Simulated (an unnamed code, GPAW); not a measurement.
# Second-order optical response of KS3Br (model structure)

Wanted: χ(2) of KS3Br (model structure) below and across the gap. The structure is a model built here, which may or may not match a known phase. It was built so: All Cl replaced by Br and O replaced by S in the R3m structure of KClO3. The cell is first relaxed with the unnamed code.

Calculated with GPAW 26.7.0; DFT, LDA, plane-wave PAW (GPAW data sets), scalar-relativistic, independent-particle second-harmonic generation.

### 1. The starting structure

Symmetry: R3m, No. 160, trigonal system. Conventional cell: a = 7.231 Å, b = 7.231 Å, c = 11.304 Å, α = 90.00°, β = 90.00°, γ = 120.00°. Nearest to Br lie 3 S at 1.87 Å. Nearest to K lie 9 S at 3.62 to 3.79 Å. S has 1 Br at 1.87 Å and 3 K at 3.62 to 3.79 Å nearest. All Cl replaced by Br and O replaced by S in the R3m structure of KClO3. Farther neighbours and most contacts between anions are not listed.

### 2. Relaxation

Spectra hang on bond lengths, so the cell is first brought to its minimum.

This step: DFT, LDA, plane-wave PAW, default files, scalar-relativistic, relaxation (unnamed code).

input.yaml reads:

```yaml
crystal:
  lattice:
    - [3.61540581, 2.08735552, 3.76798643]
    - [-3.61540581, 2.08735552, 3.76798643]
    - [0.0, -4.17471103, 3.76798643]
  atoms:
    - { symbol: Br, position: [0.489136, 0.489136, 0.489136] }
    - { symbol: K, position: [0.981463, 0.981463, 0.981463] }
    - { symbol: S, position: [0.412752, 0.412752, 0.828861] }
    - { symbol: S, position: [0.412752, 0.828861, 0.412752] }
    - { symbol: S, position: [0.828861, 0.412752, 0.412752] }
kpoints:
  mp_grid: { grid: [4, 4, 4] }
scf:
  occupations: { method: fermi_dirac, width: 0.05 }
hamiltonian:
  xc: lda
output:
  forces: true
  stress: true
  write_density: true
  write_potential: true
  elf: true
  volumetric_format: npy
relax:
  f_tol: 0.02
  max_steps: 50
  cell: {}
```

Started as:

```bash
dft run input.yaml --threads 1 --pin off --max-ram 4096MiB --backend cpu --events-out ev --progress --plain --runs-dir out
```

Numbers of over 12 decimals in the logs are rounded to 6 here.

Output:

```text
Engine: dft, aarch64-unknown-linux-gnu
Pseudopotentials: kind: paw
Pseudopotential: Br, paw, valence charge 7, recommended cutoff 420 eV (normal), Br.paw
Pseudopotential: K, paw, valence charge 9, recommended cutoff 420 eV (normal), K.paw
Pseudopotential: S, paw, valence charge 6, recommended cutoff 420 eV (normal), S.paw
Functional definition: SPW92
  exchange = slater_x
  correlation = pw_c
[...]
cell:  # Å, volume = 137.9458 Å³
    - [3.567630, 2.059772, 3.128659]
    - [-3.567630, 2.059772, 3.128659]
    - [4.083162552603265e-18, -4.119544, 3.128659]
  atoms:
    - { symbol: Br, position: [0.580399, 0.580399, 0.580399] }
    - { symbol: K, position: [0.906973, 0.906973, 0.906973] }
    - { symbol: S, position: [0.311726, 0.311726, 1.014139] }
    - { symbol: S, position: [0.311726, 1.014139, 0.311726] }
    - { symbol: S, position: [1.014139, 0.311726, 0.311726] }
[key lines of the parts left out:]
SCF converged after 5 iterations
Free energy (F): -6800.007867 eV
Fermi energy:    3.953204 eV
P = ⅓ Tr σ = 0.0169 GPa (0.169 kbar)
```

The job ended after 76 s (1 thread of Arm Neoverse V2, shared host; peak memory 0.34 GiB).

The steps of the relaxation:

```csv
step,energy less that of the first step (eV),largest force component (eV/Å),pressure (GPa),volume (Å³)
1,0.0000,9.1092,13.65,170.61
2,-3.1122,1.4788,0.23,171.60
3,-3.5337,1.1481,-0.51,157.05
4,-3.9618,0.8145,0.21,136.48
5,-4.1526,0.6789,3.56,119.55
6,-4.2617,0.5238,1.45,121.92
7,-4.3528,0.5939,0.74,123.20
8,-4.9370,1.3894,1.62,125.01
9,-5.4237,1.1900,5.92,127.31
10,-5.8735,0.4326,1.20,139.13
11,-6.0152,0.4479,-0.21,153.51
12,-6.1139,0.4202,-0.07,151.28
13,-6.2320,0.3474,-1.17,147.75
14,-6.3444,0.1376,-0.30,142.59
15,-6.3562,0.1123,-0.28,141.62
16,-6.3536,0.2853,0.93,134.49
17,-6.3741,0.0180,0.02,138.17
18,-6.3742,0.0156,-0.02,138.47
19,-6.3742,0.0198,0.02,137.95
20*,-6.3723,0.0198,0.02,137.95
```

Relaxation steps marked * repeat the geometry before them on a plane-wave basis chosen anew for their cell, so energy and pressure can jump there. Relaxation step 16 was tried and not accepted.

Forces are held to the 6 operations that the run works with; a distortion that breaks them can't arise in this run.

```
     cell as run  before  after   change
           a (Å)   5.624  5.173   -8.0 %
           b (Å)   5.624  5.173   -8.0 %
           c (Å)   5.624  5.173   -8.0 %
           α (°)   80.02  87.21   +9.0 %
           β (°)   80.02  87.21   +9.0 %
           γ (°)   80.02  87.21   +9.0 %
volume (Å³/atom)   34.12  27.59  -19.1 %
```

The atoms that moved most (Å, as changes of fractional coordinates times the final cell):

```
atom      dx      dy      dz  length
  S4  -1.021   0.590  -0.052   1.181
  S3   0.000  -1.179  -0.052   1.181
  S5   1.021   0.590  -0.052   1.181
 Br1   0.000   0.000   0.857   0.857
  K2   0.000   0.000  -0.699   0.699
```

Final coordinates:

```cif
data_structure
_symmetry_space_group_name_H-M 'P 1'
_symmetry_Int_Tables_number 1
_cell_length_a 5.1729
_cell_length_b 5.1729
_cell_length_c 5.1729
_cell_angle_alpha 87.209
_cell_angle_beta 87.209
_cell_angle_gamma 87.209
_cell_volume 137.95
loop_
_atom_site_label
_atom_site_type_symbol
_atom_site_fract_x
_atom_site_fract_y
_atom_site_fract_z
_atom_site_occupancy
Br1 Br 0.58040 0.58040 0.58040 1
K2 K 0.90697 0.90697 0.90697 1
S3 S 0.31173 0.31173 0.01414 1
S4 S 0.31173 0.01414 0.31173 1
S5 S 0.01414 0.31173 0.31173 1
```

The relaxation ends with a largest force component of 0.020 eV/Å and a pressure of 0.02 GPa.

### 3. Ground state

First the ground state: is it a metal or has it a gap?

This step: DFT, LDA, plane-wave PAW (GPAW data sets), scalar-relativistic, ground state (GPAW 26.7.0).

gs.py reads:

```python
from ase import Atoms
from ase.dft.bandgap import bandgap
from gpaw import GPAW, PW, FermiDirac

atoms = Atoms(['Br', 'K', 'S', 'S', 'S'],
              cell=[[3.56762997, 2.05977212, 3.12865949],
                    [-3.56762997, 2.05977212, 3.12865949],
                    [0.00000000, -4.11954424, 3.12865949]],
              scaled_positions=[[0.58039934, 0.58039934, 0.58039934],
                                [0.90697284, 0.90697284, 0.90697284],
                                [0.31172650, 0.31172650, 0.01413883],
                                [0.31172650, 0.01413883, 0.31172650],
                                [0.01413883, 0.31172650, 0.31172650]],
              pbc=[True, True, True])
atoms.calc = GPAW(mode=PW(400), xc='LDA', kpts={'size': (5, 5, 5), 'gamma': True},
                  occupations=FermiDirac(0.05), maxiter=150, txt='gs.txt')
print('energy (eV)', atoms.get_potential_energy())
print('Fermi level (eV)', atoms.calc.get_fermi_level())
print('valence electrons', atoms.calc.get_number_of_electrons())
print('gap (eV)', bandgap(atoms.calc, output=None)[0])
print('direct gap (eV)', bandgap(atoms.calc, direct=True, output=None)[0])
atoms.calc.write('gs.gpw')
```

Started as:

```bash
OMP_NUM_THREADS=1 python gs.py
```

Output:

```text
__  _  _
 | _ |_)|_||  |
 |__||  | ||/\| - 26.7.0

Versions:
  Python: 3.12.14
  ASE:    3.29.0
  Numpy:  2.5.5
  Scipy:  1.18.1
  Libxc:  7.0.0

Input parameters:
  mode=PW(ecut=400.0),
  kpts=MonkhorstPack(size=(5, 5, 5), gamma=True),
  maxiter=150,
  occupations=Occupations(name='fermi-dirac', width=0.05, fixmagmom=False),
  xc=XC(name='LDA')

Diagonalizing LCAO Hamiltonian
Converting LCAO to pw mode

          K

[...]
|         19 |         5.270 |     0.000 |
|         20 |         6.299 |     0.000 |

Gap: 1.231 eV
Transition (v -> c):
  (s=0, k=34, n=16, [0.40, 0.40, -0.40]) -> (s=0, k=2, n=17, [0.00, 0.00, 0.40])
Direct/indirect transitions are different
Direct gap: 1.421 eV
Transition at: (s=0, k=2, n=16, [0.00, 0.00, 0.40])

--- standard output ---
energy (eV) -18.738011
Fermi level (eV) 2.995611
valence electrons 34.0
gap (eV) 1.230584
direct gap (eV) 1.421399
[key lines of the parts left out:]
Converged in 9 steps
Free energy:     -18.738012
dipole moment: (-0.000000, 0.000000, -14.404546)  # |e|*Ang
```

This step gave:

```
energy                 : -18.74 eV
Fermi energy           : 2.996 eV
gap on the k-mesh      : 1.231 eV
direct gap on the mesh : 1.421 eV
electrons              : 34
```

There is a gap, 1.23 eV on this mesh (points off the mesh can give less).

### 4. Momentum matrix elements

Second-order sums need momentum matrix elements between all pairs of bands on a mesh that isn't folded by the point group.

This step: DFT, LDA, plane-wave PAW (GPAW data sets), scalar-relativistic, bands at fixed density, momentum matrix elements (GPAW 26.7.0).

nlo.py reads:

```python
from ase.dft.bandgap import bandgap
from gpaw import GPAW, FermiDirac
from gpaw.nlopt.matrixel import make_nlodata

calc = GPAW('gs.gpw').fixed_density(kpts={'size': (6, 6, 6), 'gamma': True}, nbands=42, convergence={'bands': 36},
                                    occupations=FermiDirac(0.001), symmetry={'point_group': False, 'time_reversal': True}, txt='nlo.txt')
print('gap (eV)', bandgap(calc, output=None)[0])
print('direct gap (eV)', bandgap(calc, direct=True, output=None)[0])
print('top band over the Fermi level (eV)', min(calc.get_eigenvalues(kpt=k)[35] for k in range(len(calc.get_ibz_k_points()))) - calc.get_fermi_level())
calc.write('nlo.gpw', mode='all')
make_nlodata('nlo.gpw', ni=0, nf=36).write('mml.npz')
```

Started as:

```bash
OMP_NUM_THREADS=1 python nlo.py
```

Output:

```text
Diagonalizing LCAO Hamiltonian
Converting LCAO to pw mode
convergence criteria:
- Maximum integral of absolute [eigenst]ate change: 4e-08 eV^2 / valence electron
maximum number of iterations: 150

SCF iterations
|iter     |      energy | eigst |  dens |
|iter:   1||             | +2.79 |       |
|iter:   2||             | +1.51 |       |
|iter:   3||             | +0.69 |       |
[...]
|iter:  15||             | -6.52 |       |
|iter:  16||             | -7.03 |       |
|iter:  17||             | -7.49c|       |
SCF steps: 17
  __  _  _
 | _ |_)|_||  |
[...]
Versions:
  Python: 3.12.14
  ASE:    3.29.0
  Numpy:  2.5.5
  Scipy:  1.18.1
  Libxc:  7.0.0

Input parameters:
  mode=PW(ecut=400.0),
  convergence={'bands': 36},
  gpts=array([24, 24, 24]),
  kpts=MonkhorstPack(size=(6, 6, 6), gamma=True),
  maxiter=150,
  nbands=42,
  occupations=Occupations(name='fermi-dirac', width=0.001, fixmagmom=False),
  parallel={},
  symmetry=Symmetry(point_group=False),
  xc=XC(name='LDA')

--- standard output ---
gap (eV) 1.225252
direct gap (eV) 1.335100
top band over the Fermi level (eV) 10.801468
Calculating momentum matrix elements for spin channel 0.
```

Read-outs, printed or worked out from the files:

- direct gap on the mesh: 1.335 eV

### 5. Second-harmonic generation

χ(2) couples two photons to one and vanishes in a crystal with a centre of inversion.

This step: DFT, LDA, plane-wave PAW (GPAW data sets), scalar-relativistic, independent-particle second-harmonic generation (GPAW 26.7.0).

shg.py reads:

```python
import numpy as np
from gpaw.mpi import world
from gpaw.nlopt.basic import NLOData
from gpaw.nlopt.shg import get_shg

nlodata = NLOData.load('mml.npz', comm=world)
w = np.linspace(0.05, 6, 121)
for pol in ['xxy', 'xxz', 'zxx', 'zzz']:
    x = get_shg(nlodata, freqs=w, eta=0.05, pol=pol, eshift=0, gauge='lg', out_name=f'shg_{pol}.npy')
    np.savetxt(f'shg_{pol}.txt', np.c_[w, x[1].real * 1e12, x[1].imag * 1e12], fmt='%.5g', header='eV, Re and Im chi(2) in pm/V')
```

Started as:

```bash
OMP_NUM_THREADS=1 python shg.py
```

Output:

```text

--- standard output ---
Calculating SHG spectrum (in 1 cores).
Calculation in the lg gauge for element xxy.

Calculating SHG spectrum (in 1 cores).
Calculation in the lg gauge for element xxz.

Calculating SHG spectrum (in 1 cores).
Calculation in the lg gauge for element zxx.

Calculating SHG spectrum (in 1 cores).
Calculation in the lg gauge for element zzz.
```

Read-outs, printed or worked out from the files:

```
largest chi(2) component at low energy : 237.4 pm/V
largest chi(2) at a resonance          : 1168 pm/V
```

Table of |χ(2)(−2ω;ω,ω)| by pump photon energy:

| pump photon energy (eV) | xxy (pm/V) | xxz (pm/V) | zxx (pm/V) | zzz (pm/V) |
| --- | --- | --- | --- | --- |
| 0.25 | 249 | 45.6 | 31.7 | 29.0 |
| 0.50 | 296 | 58.7 | 40.5 | 47.6 |
| 0.75 | 430 | 105 | 82.1 | 187 |
| 1.00 | 583 | 54.8 | 9.48 | 128 |
| 1.25 | 856 | 155 | 81.0 | 108 |
| 1.50 | 485 | 170 | 93.1 | 96.6 |
| 1.75 | 316 | 71.9 | 96.9 | 63.4 |
| 2.00 | 565 | 81.9 | 74.7 | 38.5 |
| 2.25 | 1106 | 105 | 62.8 | 19.4 |
| 2.50 | 873 | 109 | 167 | 41.5 |
| 2.75 | 109 | 165 | 176 | 19.4 |
| 3.00 | 820 | 113 | 169 | 54.4 |
| 3.25 | 925 | 84.9 | 183 | 66.9 |
| 3.50 | 786 | 88.4 | 25.8 | 95.1 |
| 3.75 | 552 | 126 | 159 | 135 |
| 4.00 | 839 | 114 | 171 | 44.2 |
| 4.25 | 269 | 17.4 | 89.6 | 35.0 |
| 4.50 | 171 | 65.0 | 88.5 | 54.1 |
| 4.75 | 46.8 | 20.0 | 34.6 | 53.7 |
| 5.00 | 70.1 | 10.1 | 75.0 | 64.2 |
| 5.25 | 37.8 | 17.6 | 76.8 | 33.9 |
| 5.50 | 51.8 | 6.45 | 65.8 | 76.8 |
| 5.75 | 166 | 28.7 | 142 | 56.7 |
| 6.00 | 136 | 20.0 | 80.0 | 43.3 |

### 6. Scissors in SHG of 1 eV

A scissors shift moves all empty bands up rigidly, as a cheap stand-in for the quasiparticle correction.

shg.py reads:

```python
import numpy as np
from gpaw.mpi import world
from gpaw.nlopt.basic import NLOData
from gpaw.nlopt.shg import get_shg

nlodata = NLOData.load('mml.npz', comm=world)
w = np.linspace(0.05, 6, 121)
for pol in ['xxy', 'xxz']:
    x = get_shg(nlodata, freqs=w, eta=0.2, pol=pol, eshift=1, gauge='lg', out_name=f'shg_{pol}.npy')
    np.savetxt(f'shg_{pol}.txt', np.c_[w, x[1].real * 1e12, x[1].imag * 1e12], fmt='%.5g', header='eV, Re and Im chi(2) in pm/V')
```

Started as:

```bash
OMP_NUM_THREADS=1 python shg.py
```

Output:

```text

--- standard output ---
Calculating SHG spectrum (in 1 cores).
Calculation in the lg gauge for element xxy.

Calculating SHG spectrum (in 1 cores).
Calculation in the lg gauge for element xxz.
```

Read-outs, printed or worked out from the files:

| Quantity | Value |
| --- | --- |
| largest chi(2) component at low energy | 123.5 pm/V |
| largest chi(2) at a resonance | 485.9 pm/V |

Table of |χ(2)(−2ω;ω,ω)| by pump photon energy:

| pump photon energy (eV) | xxy (pm/V) | xxz (pm/V) |
| --- | --- | --- |
| 0.2 | 125 | 20.9 |
| 0.4 | 131 | 22.0 |
| 0.6 | 141 | 24.1 |
| 0.8 | 159 | 27.7 |
| 1.0 | 187 | 33.7 |
| 1.2 | 231 | 40.6 |
| 1.4 | 283 | 38.4 |
| 1.6 | 323 | 47.6 |
| 1.8 | 369 | 72.7 |
| 2.0 | 315 | 83.0 |
| 2.2 | 289 | 72.8 |
| 2.4 | 367 | 63.1 |
| 2.6 | 446 | 44.5 |
| 2.8 | 483 | 36.6 |
| 3.0 | 411 | 30.6 |
| 3.2 | 332 | 46.5 |
| 3.4 | 309 | 65.4 |
| 3.6 | 394 | 58.1 |
| 3.8 | 439 | 44.7 |
| 4.0 | 350 | 30.9 |
| 4.2 | 288 | 30.6 |
| 4.4 | 348 | 47.6 |
| 4.6 | 343 | 58.7 |
| 4.8 | 219 | 33.9 |
| 5.0 | 129 | 8.52 |
| 5.2 | 90.1 | 5.82 |
| 5.4 | 94.5 | 6.00 |
| 5.6 | 73.8 | 7.09 |
| 5.8 | 46.1 | 9.82 |
| 6.0 | 37.3 | 9.01 |

The low-energy χ(2) xxy goes from 237 to 123 pm/V.

### 7. Outcome

```
largest chi(2) component at low energy (second-harmonic generation, xxy) : 237 pm/V
largest chi(2) component at low energy (scissors in SHG of 1 eV, xxy)    : 123 pm/V
```

What this shows: χ(2) at low energy, read on the largest component that both runs hold, moves in “scissors in SHG of 1 eV” (-48 %). The largest component at low energy is 237 pm/V; the highest resonance of the components run reaches 1168 pm/V on the program's fine grid, a height that hangs on mesh and broadening. Heights and fine structure depend on the k-mesh and the broadening typed. These are independent-particle sums without local fields or excitons; the scissors shift is typed, and χ(2) falls as the gap grows. Far below the gap xxz and zxx should agree (Kleinman symmetry); they don't here, so these values are doubtful. Second-order sums converge slowly in k, and this mesh is coarse, so single components can be off by a large factor. Besides steps told in other documents, this task had 1 run with a known fault of program or setting; those not told in a step above aren't shown.

[Machine, clock and banner lines and Python warnings are left out of the logs.]

[Logs are printed without paths, hosts, clocks, repeated set-up lines and the standing remarks that a program may print on its own settings, such as how far it seeks lower states.]

[Hosts, paths, dates, database ids (printed as entryN), source tags and the programs' standing remarks are cut or masked in the printed files.]
